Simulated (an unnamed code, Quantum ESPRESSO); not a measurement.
# AlN (P6_3mc): modes at Γ and the response to a field

Wanted: the vibrations of AlN (P6_3mc) at Γ, by two programs.

Calculated with Quantum ESPRESSO 7.5; DFT LDA, scalar-relativistic, plane waves, PseudoDojo norm-conserving pseudopotentials.

Experimental background.

“Electronic structure and chemical bonding anisotropy investigation of wurtzite AlN” (2011, arxiv:1112.6088) quotes from earlier work for AlN, wurtzite (literature value): lattice constant a (a lattice parameter, reported experimental value) 3.111 Å [Literature experimental value cited in the paper's theory part].

“Bond-bending modes and stability of tetrahedral semiconductors under high pressure: a puzzle of AlN” (2003, arxiv:cond-mat/0301045) reports for AlN, wurtzite, by Raman, backscattering, 514.5 nm (20 um thick crystal grown on sapphire by vapor phase epitaxy, 300 K): Raman mode (E2(low), bond-bending E2^1) 249 cm⁻¹; Raman mode (A1(TO)) 610 cm⁻¹; Raman mode (E2(high), E2^2) 657 cm⁻¹; Raman mode (E1(TO)) 669 cm⁻¹.

Report form: the programs' logs are mostly left out.

The database entry behind the starting cell differs from later determinations by our own check (inner coordinate u about 0.002 short), so it need not match the best structure at ambient conditions.

## 1. Starting point

The structure is hexagonal, space group P6_3mc (No. 186). The conventional cell has a = 3.113 Å, b = 3.113 Å, c = 4.981 Å, α = 90.00°, β = 90.00°, γ = 120.00°. Al has 4 N at 1.89 Å nearest. Nearest to N lie 4 Al at 1.89 Å. Farther neighbours and most contacts between anions are not listed.

Structure file:

```
Al N
1.0
     3.11300    0.00000    0.00000
    -1.55650    2.69594    0.00000
     0.00000    0.00000    4.98100
Al N
2 2
Direct
  0.33333 0.66667 0.00000
  0.66667 0.33333 0.50000
  0.33333 0.66667 0.38000
  0.66667 0.33333 0.88000
```

## 2. A probe with smearing

A cheap run with smearing and empty bands tells whether the crystal has a gap, which decides between fixed occupations and smearing later on.

probe.in

```
&CONTROL
  calculation = 'scf'
  prefix      = 'x'
  outdir      = './tmp'
  pseudo_dir  = './pseudo'
  tprnfor     = .true.
  tstress     = .true.
  verbosity   = 'high'
/
&SYSTEM
  ibrav       = 4
  celldm(1)   = 5.88271743
  celldm(3)   = 1.60006425
  nat         = 4
  ntyp        = 2
  ecutwfc     = 72.0
  occupations = 'smearing'
  smearing    = 'gaussian'
  degauss     = 0.01
/
&ELECTRONS
  conv_thr         = 1.0d-07
  mixing_beta      = 0.7
  electron_maxstep = 100
/
ATOMIC_SPECIES
 Al     26.9815  Al.upf
 N      14.0070  N.upf
ATOMIC_POSITIONS crystal
 Al     0.333333330   0.666666670   0.000000000
 Al     0.666666670   0.333333330   0.500000000
 N      0.333333330   0.666666670   0.380000000
 N      0.666666670   0.333333330   0.880000000
K_POINTS automatic
 6 6 4 0 0 0
```

On the command line:

```console
> OMP_NUM_THREADS=1 mpirun -n 4 pw.x -nk 4 -in probe.in > probe.out
```

The job ended after 3.6 s (4 MPI ranks of Arm Neoverse V2, shared host).

Numbers from this step:

- volume per atom: 10.45 Å³
- pressure: -6.348 GPa
- gap on the k-mesh: 4.255 eV

A gap of 4.3 eV opens on this mesh, so the crystal is taken as an insulator; the start stands at -6.3 GPa.

## 3. Relaxation

The harmonic expansion starts where the forces on the atoms vanish, and stress shifts the frequencies, so cell and atoms are relaxed with tight thresholds.

relax.in

```
&CONTROL
  calculation   = 'vc-relax'
  prefix        = 'x'
  outdir        = './tmp'
  pseudo_dir    = './pseudo'
  tprnfor       = .true.
  tstress       = .true.
  forc_conv_thr = 2.0d-05
  etot_conv_thr = 1.0d-07
  nstep         = 40
/
&SYSTEM
  ibrav       = 4
  celldm(1)   = 5.88271743
  celldm(3)   = 1.60006425
  nat         = 4
  ntyp        = 2
  ecutwfc     = 72.0
  occupations = 'fixed'
  nbnd        = 10
/
&ELECTRONS
  conv_thr         = 1.0d-11
  mixing_beta      = 0.7
  electron_maxstep = 100
/
&IONS
/
&CELL
  press_conv_thr = 0.2
/
ATOMIC_SPECIES
 Al     26.9815  Al.upf
 N      14.0070  N.upf
ATOMIC_POSITIONS crystal
 Al     0.333333330   0.666666670   0.000000000
 Al     0.666666670   0.333333330   0.500000000
 N      0.333333330   0.666666670   0.380000000
 N      0.666666670   0.333333330   0.880000000
K_POINTS automatic
 9 9 4 0 0 0
```

On the command line:

```console
> OMP_NUM_THREADS=1 mpirun -n 4 pw.x -nk 4 -in relax.in > relax.out
```

It took 28 s on 4 MPI ranks.

The steps of the relaxation:

```
step  energy less that of the first step (eV)  largest force (eV/Å)  pressure (GPa)  volume (Å³)
   1                                   0.0000                0.1142           -6.31        41.80
   2                                  -0.0268                0.0342            0.30        40.47
   3                                  -0.0269                0.0248           -0.01        40.53
   4                                  -0.0271                0.0091           -0.12        40.54
   5                                  -0.0271                0.0008           -0.05        40.53
   6                                  -0.0271                0.0002           -0.01        40.52
   7                                  -0.0271                0.0001            0.00        40.52
   8                                  -0.0237                0.0000           -0.13        40.52
```

```
conventional cell, symmetrised  before  after  change
                         a (Å)   3.113  3.081  -1.0 %
                         b (Å)   3.113  3.081  -1.0 %
                         c (Å)   4.981  4.930  -1.0 %
              volume (Å³/atom)   10.45  10.13  -3.1 %
```

Final coordinates:

```
CELL_PARAMETERS angstrom
3.08056 0.00000 0.00000
-1.54028 2.66784 0.00000
0.00000 0.00000 4.93034
ATOMIC_POSITIONS crystal
Al 0.33333 0.66667 0.99900
Al 0.66667 0.33333 0.49900
N 0.33333 0.66667 0.38100
N 0.66667 0.33333 0.88100
```

The last row of the table of steps is pw.x's closing run on a basis chosen anew for the final cell, so its energy can jump.

Numbers from this step:

```
volume per atom   : 10.13 Å³
pressure          : -0.1333 GPa
gap on the k-mesh : 4.506 eV
```

The volume changes by -3.1 % from the cell with which this run began.

## 4. Relaxing the cell and atoms

A variable-cell run keeps the plane waves of its start, so its end shows a stress on a fresh basis; a second run from that cell removes it.

relax.in, as its differences from that of step 3:

```diff
@@ -13,4 +13,4 @@
   ibrav       = 4
-  celldm(1)   = 5.88271743
-  celldm(3)   = 1.60006425
+  celldm(1)   = 5.82140939
+  celldm(3)   = 1.60046904
   nat         = 4
@@ -35,6 +35,6 @@
 ATOMIC_POSITIONS crystal
- Al     0.333333330   0.666666670   0.000000000
- Al     0.666666670   0.333333330   0.500000000
- N      0.333333330   0.666666670   0.380000000
- N      0.666666670   0.333333330   0.880000000
+ Al     0.333333333   0.666666667  -0.000995378
+ Al     0.666666667   0.333333333   0.499004622
+ N      0.333333333   0.666666667   0.380995378
+ N      0.666666667   0.333333333   0.880995378
 K_POINTS automatic
```

Elapsed: 18 s, on 4 MPI ranks; 70 s of CPU time.

Little changed from the start: no atom moved by 0.005 Å and no cell edge by 0.1 %.

The last row of the table of steps is pw.x's closing run on a basis chosen anew for the final cell, so its energy can jump.

This step gave:

* volume per atom: 10.12 Å³
* pressure: -0.003667 GPa
* gap on the k-mesh: 4.511 eV

## 5. Ground state

The response is built on this ground state, so it is converged far tighter than an energy would need. With a gap, occupations are fixed, which also allows the response to an electric field.

scf.in

```
&CONTROL
  calculation = 'scf'
  prefix      = 'x'
  outdir      = './tmp'
  pseudo_dir  = './pseudo'
  tprnfor     = .true.
  tstress     = .true.
/
&SYSTEM
  ibrav       = 4
  celldm(1)   = 5.82025074
  celldm(3)   = 1.60044784
  nat         = 4
  ntyp        = 2
  ecutwfc     = 72.0
  occupations = 'fixed'
  nbnd        = 10
/
&ELECTRONS
  conv_thr         = 1.0d-12
  mixing_beta      = 0.7
  electron_maxstep = 100
/
ATOMIC_SPECIES
 Al     26.9815  Al.upf
 N      14.0070  N.upf
ATOMIC_POSITIONS crystal
 Al     0.333333333   0.666666667  -0.000996343
 Al     0.666666667   0.333333333   0.499003657
 N      0.333333333   0.666666667   0.380996343
 N      0.666666667   0.333333333   0.880996343
K_POINTS automatic
 9 9 4 0 0 0
```

On the command line:

```console
> OMP_NUM_THREADS=1 mpirun -n 4 pw.x -nk 4 -in scf.in > scf.out
```

Wall time 6.5 s (4 MPI ranks); 26 s of CPU time.

Numbers from this step:

```yaml
pressure: -0.003333 GPa
```

The cell stands at -0.0033 GPa, close enough for phonons.

## 6. Linear response at Γ

At q = 0 one unit cell holds all displacements; symmetry groups them into irreducible representations that are solved one by one. The response to a field gives ε∞ and the Born charges, which polar modes need.

ph.in

```
phonons
&INPUTPH
  prefix = 'x'
  outdir = './tmp'
  fildyn = 'g.dyn'
  tr2_ph = 1.0d-18
  epsil  = .true.
/
0.000000000000 0.000000000000 0.000000000000
```

On the command line:

```console
> OMP_NUM_THREADS=1 mpirun -n 4 ph.x -nk 4 -in ph.in > ph.out
```

Elapsed: 99 s, on 4 MPI ranks.

Read from the output:

```
miss of the charge sum rule                                       : 0.002660 e
largest acoustic frequency at the zone centre before the sum rule : 0.85 cm⁻¹
highest optical zone-centre mode (no LO-TO term)                  : 737.8 cm⁻¹
lowest optical zone-centre mode                                   : 241.6 cm⁻¹
mean high-frequency dielectric constant                           : 4.415
largest Born charge in size (third of the trace)                  : 2.562 e
```

Born charge (rows field, columns displacement), before the sum rule (e), principal values of the symmetric part by kind of site:

```
atom  atoms with these values    low  middle   high   mean
 Al1                        2   2.51    2.51   2.67   2.56
  N3                        2  -2.67   -2.51  -2.51  -2.56
```

In full for N3:

```
-2.51  0.00  0.00
 0.00 -2.51  0.00
 0.00  0.00 -2.67
```

High-frequency dielectric tensor:

```
4.34 0.00 0.00
0.00 4.34 0.00
0.00 0.00 4.56
```

The acoustic modes at Γ come out as far as 0.8 cm⁻¹ from zero, where they should vanish, a small numerical error; the Born charges miss their sum rule by 0.0027 e, which is good.

## 7. Modes with the sum rule

A rigid shift of the crystal must cost nothing, but grids and finite bases break this; the acoustic sum rule is imposed before the matrix is diagonalised again. With Born charges the intensities follow, and the static dielectric tensor.

dynmat.in

```
&INPUT
  fildyn = 'g.dyn'
  asr    = 'crystal'
  fileig = 'dynmat.eig'
  lperm  = .true.
/
```

On the command line:

```console
> dynmat.x -in dynmat.in > dynmat.out
```

Run time: 0.48 s. Hardware: 1 thread.

Read from the output:

| Property | Result |
| --- | --- |
| mean static dielectric constant | 8.363 |

Unit eigenvectors of the mass-weighted matrix after the sum rule; no LO-TO term. Modes at Γ, with each element's share of the kinetic energy:

```
mode  frequency (cm⁻¹)  symmetry  Al %  N %
   1               0.0  acoustic    66   34
   2               0.0  acoustic    66   34
   3               0.0  acoustic    66   34
   4             241.6        E2    71   29
   5             241.6        E2    71   29
   6             555.7        B1   100    0
   7             626.8        A1    34   66
   8             674.9        E2    29   71
   9             674.9        E2    29   71
  10             685.2        E1    34   66
  11             685.2        E1    34   66
  12             737.8        B1     0  100
```

Displacements in mode 4 (241.6 cm⁻¹), the largest set to 1:
```
Al1  0.29  1.00  0.00
Al2 -0.29 -1.00  0.00
N3  -0.25 -0.89  0.00
N4   0.25  0.89  0.00
```

Displacements in mode 10 (685.2 cm⁻¹), the largest set to 1:
```
Al1 -0.52 -0.37  0.00
Al2 -0.52 -0.37  0.00
N3   1.00  0.72  0.00
N4   1.00  0.72  0.00
```

Degenerate modes summed, no LO-TO term. Lines of the infrared spectrum (strongest = 100):

```
position (cm⁻¹)  lines merged  label  IR intensity, relative
            242             2     E2                     0.0
            556             1     B1                     0.0
            627             1     A1                      57
            675             2     E2                     0.0
            685             2     E1                     100
            738             1     B1                     0.0
```

Static dielectric tensor (ions relaxed, fixed cell):

```
7.87 0.00 0.00
0.00 7.87 0.00
0.00 0.00 9.34
```

The rule moves no optical mode by more than 0.1 cm⁻¹.

## 8. Sum rules set otherwise (asr simple)

The rule can be imposed in more than one way; the choices should agree where the raw error is small.

dynmat.in

```
&INPUT
  fildyn = 'g.dyn'
  asr    = 'simple'
  fileig = 'dynmat.eig'
  lperm  = .true.
/
```

On the command line:

```console
> dynmat.x -in dynmat.in > dynmat.out
```

Wall time 0.47 s (1 thread).

Zone-centre frequencies as printed; negative means imaginary. Modes:

```
mode  frequency (cm⁻¹)
   1                 0
   2                 0
   3                 0
   4             241.6
   5             241.6
   6             555.7
   7             626.8
   8             674.9
   9             674.9
  10             685.2
  11             685.2
  12             737.8
```

Against the first rule no mode moves by more than 0.1 cm⁻¹.

## 9. Sum rules set otherwise (asr no)

Without the rule the raw error of the acoustic modes shows.

dynmat.in

```
&INPUT
  fildyn = 'g.dyn'
  asr    = 'no'
  fileig = 'dynmat.eig'
  lperm  = .true.
/
```

On the command line:

```console
> dynmat.x -in dynmat.in > dynmat.out
```

Elapsed: 0.47 s, on 1 thread.

Zone-centre frequencies as printed; negative means imaginary. Modes:

```
mode  frequency (cm⁻¹)
   1              0.76
   2              0.85
   3              0.85
   4             241.6
   5             241.6
   6             555.7
   7             626.8
   8             674.9
   9             674.9
  10             685.2
  11             685.2
  12             737.8
```

Against the first rule no mode moves by more than 0.9 cm⁻¹.

## 10. Modes along a direction of q (1 0 0)

A longitudinal polar mode sets up a macroscopic field that stiffens it; the term hangs on the direction from which q goes to zero.

dynmat.in

```
&INPUT
  fildyn = 'g.dyn'
  asr    = 'crystal'
  fileig = 'dynmat.eig'
  q(1)   = 1.0
  q(2)   = 0.0
  q(3)   = 0.0
/
```

On the command line:

```console
> dynmat.x -in dynmat.in > dynmat.out
```

Run time: 0.47 s. Hardware: 1 thread.

This step gave:

| Property | Result |
| --- | --- |
| highest mode moved by the LO-TO term | 922.6 cm⁻¹ |

Zone-centre frequencies as printed; negative means imaginary. Modes:

```
mode  frequency (cm⁻¹)
   1                 0
   2                 0
   3                 0
   4             241.6
   5             241.6
   6             555.7
   7             626.8
   8             674.9
   9             674.9
  10             685.2
  11             737.8
  12             922.6
```

The field moves one mode, from 685 to 923 cm⁻¹; the others stay.

## 11. Modes along a direction of q (0 0 1)

dynmat.in

```
&INPUT
  fildyn = 'g.dyn'
  asr    = 'crystal'
  fileig = 'dynmat.eig'
  q(1)   = 0.0
  q(2)   = 0.0
  q(3)   = 1.0
/
```

On the command line:

```console
> dynmat.x -in dynmat.in > dynmat.out
```

Elapsed: 0.47 s, on 1 thread.

Numbers from this step:

```yaml
highest_mode_moved_by_the_lo_to_term: 897.2 cm⁻¹
```

Zone-centre frequencies as printed; negative means imaginary. Modes:

```
mode  frequency (cm⁻¹)
   1                 0
   2                 0
   3                 0
   4             241.6
   5             241.6
   6             555.7
   7             674.9
   8             674.9
   9             685.2
  10             685.2
  11             737.8
  12             897.2
```

The field moves one mode, from 627 to 897 cm⁻¹; the others stay.

## 12. Modes along a direction of q (1 1 1)

dynmat.in

```
&INPUT
  fildyn = 'g.dyn'
  asr    = 'crystal'
  fileig = 'dynmat.eig'
  q(1)   = 1.0
  q(2)   = 1.0
  q(3)   = 1.0
/
```

On the command line:

```console
> dynmat.x -in dynmat.in > dynmat.out
```

The job ended after 0.47 s (1 thread).

Numbers from this step:

- highest mode moved by the LO-TO term: 915 cm⁻¹

Zone-centre frequencies as printed; negative means imaginary. Modes:

```
mode  frequency (cm⁻¹)
   1                 0
   2                 0
   3                 0
   4             241.6
   5             241.6
   6             555.7
   7               646
   8             674.9
   9             674.9
  10             685.2
  11             737.8
  12               915
```

The field moves 2 modes; the highest of them now lies at 915 cm⁻¹, where the highest that moved away lay at 685.

[end of part 1 of 2]

[Host names and launcher messages were left out of these logs when they were recorded.]

[Logs are printed without paths, hosts, clocks, repeated set-up lines and the standing remarks that a program may print on its own settings, such as how far it seeks lower states.]

[Hosts, paths, dates, database ids (printed as entryN), source tags and the programs' standing remarks are cut or masked in the printed files.]
